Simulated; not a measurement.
# CdS (F-43m): V_S, q = +2, part 2 of 2

Wanted: the geometry of V_S at charge +2 in CdS (F-43m), and the states that it brings. We take a cell of 54 host atoms with 1 S taken out.

Plane-wave PAW DFT, r2SCAN; relaxation and single points of a defect supercell at fixed charge in a uniform background.

So far: Set-up; Relaxation, r2SCAN.

### 3. Levels and charges at this geometry

Level of this step: plane-wave PAW DFT, r2SCAN; single point of a charged defect supercell on the structure relaxed with r2SCAN; PAW set soft_1.

The relaxed structure is kept and the sampling changed to a 2×2×2 shifted mesh. This run also reports how far each state near the gap is spread.

The sampling is now a 2×2×2 shifted mesh.

qp2.point/input.yaml reads:

```yaml
crystal:
  checkpoint: "../qp2.relax.run"
  host: checkpoint
total_charge: 2
basis:
  ecutwfc: 500
  xc_grid: 2
hamiltonian:
  xc: r2scan
  pseudopotentials: { kind: paw, paw: { folder: soft_1 } }
kpoints:
  mp_grid: { grid: [2, 2, 2], shift: [0.5, 0.5, 0.5] }
scf:
  occupations: { method: fermi_dirac, width: 0.01 }
  max_iter: 80
output:
  forces: true
  eigenvalues: true
  charged_corrections:
    epsilon: 6.49
    static_epsilon: 10.34
    defect_position: [0.25, 0.583333, 0.583333]
  eigenstates: { localisation: true }
  populations: true
  band_densities: [{ bands: [v1, v1] }, { bands: [c1, c1] }]
  write_density: true
  write_potential: true
  volumetric_format: npy
  elf: true
checkpoint:
  read: "../qp2.relax.run"
  write: "../qp2.point.run"
  compress: false
  write_wavefunctions: false
  write_every: 100000
```

Launch:

```bash
$ dft run input.yaml --threads 6 --pin off --max-ram 37683MiB --backend cuda --events-out ev --progress --plain --runs-dir out
```

Numbers of over 12 decimals in the logs are rounded to 6 here.

The log of the run:

```text
[...]
crystal.checkpoint: the structure is that of <dir>, a `relax` run, at its step 7: its result, under r2scan at a charge of 2 e; 53 atoms read, 0 with a starting moment; crystal.structure_sha256 for this input is
[...]
GPU FFT provider: cuFFT
GPU libraries: cuBLAS 13.8.2, cuFFT 12.4.0, cuSOLVER 12.3.4
Crystal: 53 atoms, lattice volume = 1371.338 Å³
Basis set: ecut = 500 eV, 34717 PW (Γ), exchange–correlation on 192×192×192 points (8 copies of the dense FFT grid, shifted against one another)
Bands: 417, of which v1, the nominal top of the filled ones, is band 347 counted from 1 (346 counted from 0)
Symmetry: 1 space group operations
[...]
k-points: 4 of 8 (time reversal used)
[...]
Stability of the state it starts from, as read at its close in the unpolarized treatment: not read negative (Ritz values of 1 − χ₀K, real part plus size of imaginary part, from 0.93 to 1.1, by its mixing steps under no symmetry)
[...]
GPU buffer pool allocated for 884736 grid points (all kernels)
[...]
SCF iter   7: F=-246849.186516 eV  HF=-246849.186516 eV  |F-HF|=1.25e-7  |Δ(HF+E_count)|=   1.70e-7  Δρ=1.45e-6  dr2=7.46e-8  dr2_τ=1.26e-9  ethr=1.44e-11  ⟨swp⟩=22.0  Hψ=23347  notcnv=0
SCF 1 converged in 7 iterations: F = -246849.186516 eV  dr2 = 7.46e-8
[...]
SCF converged after 7 iterations
Free energy (F): -246849.186516 eV
[...]
Internal energy: -246849.186516 eV  (E = F + TS)
E sigma→0 (E₀):  -246849.186516 eV
Fermi energy:    7.090478 eV
[...]
--- Forces (eV/Å), atoms counted from 1 ---
  atom   1  Cd     0.02257148     0.02692180     0.02669209
  atom   2  S     -0.02366080    -0.02688853    -0.02536649
  [... 3 atoms left out ...]
  atom   6  S      0.00649745    -0.03016851    -0.03531398
  [... 6 atoms left out ...]
  atom  13  S      0.00481848    -0.03606801    -0.03213490
  [... 2 atoms left out ...]
  atom  16  Cd     0.02169365     0.00617474     0.01370545
  [... 4 atoms left out ...]
  atom  21  S     -0.03596761    -0.03174403     0.00390971
  [... 3 atoms left out ...]
  atom  25  S     -0.03493814     0.00834599    -0.02975179
  [... 2 atoms left out ...]
  atom  28  Cd     0.00899313     0.02247766     0.01260739
  [... 3 atoms left out ...]
  atom  32  Cd     0.01177483     0.00917821     0.02399134
  [... 1 atom left out ...]
  atom  34  Cd     0.00588611     0.00870123     0.01162352
  [... 12 atoms left out ...]
  atom  47  S     -0.02861131     0.00822955    -0.03771091
  [... 3 atoms left out ...]
  atom  51  S     -0.03537161    -0.03611143     0.00263852
  [... 2 atoms left out ...]
  max |Σ_I F_I| component: 4.37e-4 eV/Å
--- Charged-cell corrections in eV (Makov–Payne, q = +2.000 e, ε = 6.490 of the electrons, 10.340 with the ions) ---
[...]
E_corr1          = +1.153618  (monopole, q²α_M/2εL)
  F Makov-Payne    = n/a  (the rows are of the electrons' constant alone; dft place-levels tells what screens the charge)
[...]
--- Band table (eV) ---
[...]
[... further k-points left out ...]
--- Löwdin populations: 53 sites ---
  site symbol       q [e]
     0     Cd     18.6943
     1      S      7.0894
  [... 3 atoms left out ...]
     5      S      7.0802
  [... 6 atoms left out ...]
    12      S      7.0803
  [... 2 atoms left out ...]
    15     Cd     18.7406
  [... 4 atoms left out ...]
    20      S      7.0804
  [... 3 atoms left out ...]
    24      S      7.0803
  [... 2 atoms left out ...]
    27     Cd     18.7406
  [... 3 atoms left out ...]
    31     Cd     18.7406
  [... 1 atom left out ...]
    33     Cd     18.7409
  [... 12 atoms left out ...]
    46      S      7.0803
  [... 3 atoms left out ...]
    50      S      7.0803
  [... 2 atoms left out ...]
  spilling = 0.006905 (of n_electrons = 694.000000)
--- Band densities, each state counted as filled ---
  window                                       electrons  max residual (eV)  cut levels
  bands: [v1, v1]                               2.000000             2.7e-9           1
  bands: [c1, c1]                               2.000000             4.6e-4           0
```

Elapsed: 11 s, on 1 × NVIDIA H100 80GB HBM3 with 6 threads of AMD EPYC 7R13 (Zen 3), shared host; peak memory 3 GiB; 42 s of CPU time.

Reading the cycles: dr2 is the Hartree energy of the density residual (eV), the measure of convergence; HF is the Harris–Foulkes estimate of the energy, which meets the free energy F at convergence.

Under r2SCAN at a 2×2×2 shifted mesh the largest force component on this structure is 0.04 eV/Å.

States next to the filling edge at the first k-point, on the run's own zero (eigenstates.tsv). The participation number counts the atoms that a state is spread over, of 53; bands count from 0.

| spin | band | energy (eV) | occupation | participation | largest share on | share |
| --- | --- | --- | --- | --- | --- | --- |
| both | 341 | 5.624 | 2.00 | 34.5 | S41 | 0.04 |
| both | 342 | 5.682 | 2.00 | 30.8 | S37 | 0.06 |
| both | 343 | 5.776 | 2.00 | 36.8 | S37 | 0.04 |
| both | 344 | 5.776 | 2.00 | 36.8 | S37 | 0.04 |
| both | 345 | 6.115 | 2.00 | 31.8 | S31 | 0.05 |
| both | 346 | 6.115 | 2.00 | 31.8 | S53 | 0.05 |
| both | 347 | 8.059 | 0.00 | 47.4 | Cd34 | 0.04 |
| both | 348 | 9.085 | 0.00 | 16.9 | Cd32 | 0.12 |
| both | 349 | 9.288 | 0.00 | 31.7 | Cd34 | 0.12 |
| both | 350 | 9.610 | 0.00 | 23.6 | Cd16 | 0.12 |
| both | 351 | 9.610 | 0.00 | 23.6 | Cd32 | 0.14 |

Under r2SCAN at the first k-point of a 2×2×2 shifted mesh, the highest filled state is spread over 32 of 53 atoms, and the lowest empty one, 1.94 eV above it, is spread over 47 of 53 atoms.

Valence electrons by atom (Löwdin), nearest atoms first, with the excess over far atoms of the same element, which can also hold differences between inequivalent host sites (the log counts sites from 0):

| atom | distance from the centre (Å) | electrons | excess |
| --- | --- | --- | --- |
| Cd34 | 3.14 | 18.741 | 0.040 |
| Cd32 | 3.14 | 18.741 | 0.039 |
| Cd28 | 3.14 | 18.741 | 0.039 |
| Cd16 | 3.15 | 18.741 | 0.039 |
| S21 | 4.17 | 7.080 | -0.011 |
| S25 | 4.17 | 7.080 | -0.011 |
| S13 | 4.17 | 7.080 | -0.011 |
| S6 | 4.17 | 7.080 | -0.011 |

Smooth density of the highest filled band in the ac plane at fractional y = 0.583, through the centre, with atoms of S within 0.45 Å of it.

Ten even steps from '0' (0.00 × 1e-2 Å⁻³) to '9' (1.14 × 1e-2 Å⁻³), each cell a mean:
```
00001366200000001478410000001243100
00000145102100000244122100000122001
10000011126410000011157410000000143
20000000013320000000256520000000133
10000000000100000000012210000000011
00000000000000000000000000000000000
00000000000000000000000000000000000
00000000000000000122100011001221000
00000000000000000246410000001355310
00000000000000000022100000000122100
10000000000000000001244200000001343
21000000000000000000256310000001465
10000000000000000000012210000000122
00000000000000000000000000000000000
11000000000000000000000110000000000
12101221000000000121000021002332000
00001366200000000244200000002697310
00000256102100000123001000001364122
31000012126410000000134200000012377
41000000014320000000123210000001377
21000000000100000000001100000000122
00000000000000000000000000000000000
11000000000010000000000010000000000
12100121000011001233100011000121000
```
Columns run along a (12.5 Å), rows up along c (12.5 Å). Atoms in or near the plane, at fractional coordinates: S at (0.25, 0.25), S at (0.25, 0.92), S at (0.59, 0.25), S at (0.59, 0.58), S at (0.58, 0.92), S at (0.92, 0.25), S at (0.92, 0.58), S at (0.92, 0.92).

Smooth density of the lowest empty band in the ac plane at fractional y = 0.583, through the centre, with atoms of S within 0.45 Å of it.

Ten steps, logarithmic in the rise over the least value, from '0' (0.03 × 1e-2 Å⁻³) to '9' (1.62 × 1e-2 Å⁻³), each cell a mean:
```
45543367664355542477753355543677653
33442267678523442377676324432587676
62232047899850232147777622331279999
62123213688750022113566520122025788
32334444333322222222222222222222333
66555555666666643223444444322235666
77776666777888763000355665530003577
78877777778888762366325666531465357
67777777777788763699863466643689863
35677777777777763589876456654578897
62456667777776654268767544554456688
52134566777776654313566544444434567
21123456677776654321123344333334333
44332235677877654322344454432234454
55542112467887753111245555432112355
56542255435788752466424566532454334
45553368885467762689863455533688753
33444357799635663589766444432577676
52234345689851443168877644432267788
52123444567740133104676644332124677
32223344443320122221123444433322233
44433344555554332223345555543334444
55544444556666542111345666544444455
56554455445666542244324566544555445
```
Columns run along a (12.5 Å), rows up along c (12.5 Å). Atoms in or near the plane, at fractional coordinates: S at (0.25, 0.25), S at (0.25, 0.92), S at (0.59, 0.25), S at (0.59, 0.58), S at (0.58, 0.92), S at (0.92, 0.25), S at (0.92, 0.58), S at (0.92, 0.92).

ELF in the ac plane at fractional y = 0.583, through the centre, with atoms of S within 0.45 Å of it. It is the smooth field of the valence electrons, not physical close to the nuclei.

Ten even steps from '0' (0.00) to '9' (0.86), each cell a mean:
```
22213998798422215997797322126997896
73113895028852114894049841115982159
97201589536984102688437973103797348
97410158999975200258999984100257999
76410013577542100012466653100012456
22210000122112110000111111000011122
21100000001122212343212332113432222
21110000000112213688742233225887532
31110000000011125998897322126997886
74210000000000126994049841126982169
97410000000000014798327983113796248
97410000000000001368999985100368999
65200000000000000013567653100013567
11100011100110011100111111000000111
32112455421111124554211232113443212
33213899873122126899852233226888732
22213998798422215997797322126997896
73113895028842213894038841126982169
96201588526973111588437983113796348
97300147999985200147999985100368999
64200002466653100002456653100013566
11100000111111100000111111000000111
32212454311232112454212332113553212
23213799862233214888742233226898742
```
Columns run along a (12.5 Å), rows up along c (12.5 Å). Atoms in or near the plane, at fractional coordinates: S at (0.25, 0.25), S at (0.25, 0.92), S at (0.59, 0.25), S at (0.59, 0.58), S at (0.58, 0.92), S at (0.92, 0.25), S at (0.92, 0.58), S at (0.92, 0.92).

From the caveats of place-levels on the r2SCAN run of this state at a 2×2×2 shifted mesh, each cut to its opening words:

- charge +2: it parts from the run at its places by a charge that spreads by about 2.8 Å along one vector (1.8 Å or more is wide), by its potential at epsilon 6.49, taken [...]
- charge +2: its alignment with the host at atomic sites is doubtful: the mean over the far sites moves by -0.1260 eV from their farther parts to their nearer, more than [...]

### 4. Summary of results

```yaml
charge: +2
total_moment: none, the run has no spin polarisation
energy_gained_in_the_first_finished_relaxation_of_this_state_as_set_up: 1.83 eV, from the randomly displaced start
largest_displacement_from_the_ideal_sites: 0.60 Å
atoms_nearest_to_the_centre: Cd 3.14, Cd 3.14, Cd 3.14, Cd 3.15, S 4.17, S 4.17, S 4.17, S 4.17, S 4.17, S 4.17, S 4.17, S 4.17, S 4.17, S 4.18 Å
highest_filled_state_at_the_first_k_point: spread over 32 of 53 atoms
lowest_empty_state_at_the_first_k_point: 1.94 eV above it, spread over 47 of 53 atoms
```

In words: At charge +2 the cell relaxes by 1.83 eV from its start (a figure that depends in part on that start) in its first finished relaxation; after the last one (r2SCAN) atoms stand up to 0.60 Å from the ideal sites; at the first k-point the highest filled state is spread over 32 of 53 atoms and the lowest empty one lies 1.94 eV above it. place-levels (r2SCAN) holds charge +2 at 0 μB, and puts (+2/+1) at 1.48 eV (no change of the lowest state) above the valence top, with a gap of 1.54 eV. The energy fell by 1.827 eV from the randomly displaced start; against the sites as typed, Cd28 ends farthest off, by 0.60 Å, once the mean shift is taken out. Against a neutral run at the same places, place-levels reads the difference in charge as wide (2.78 Å where it is widest against the cell, wide from 1.76 Å); the carrier so read can be that of either run. Keep in mind: r2SCAN makes the gap too small and tends to spread out bound carriers; spin–orbit coupling, which can matter with heavy atoms, is left out.

[Logs are printed without paths, hosts, clocks, repeated set-up lines and the standing remarks that a program may print on its own settings, such as how far it seeks lower states.]

[Hosts, paths, dates, database ids (printed as entryN), source tags and the programs' standing remarks are cut or masked in the printed files.]

[A defect's name tells the site on which it was built; relaxed atoms can leave that site.]

[For some hosts the program warned that the k-mesh of the response run may be too coarse for force constants and the static dielectric constant; such warnings are not shown here.]
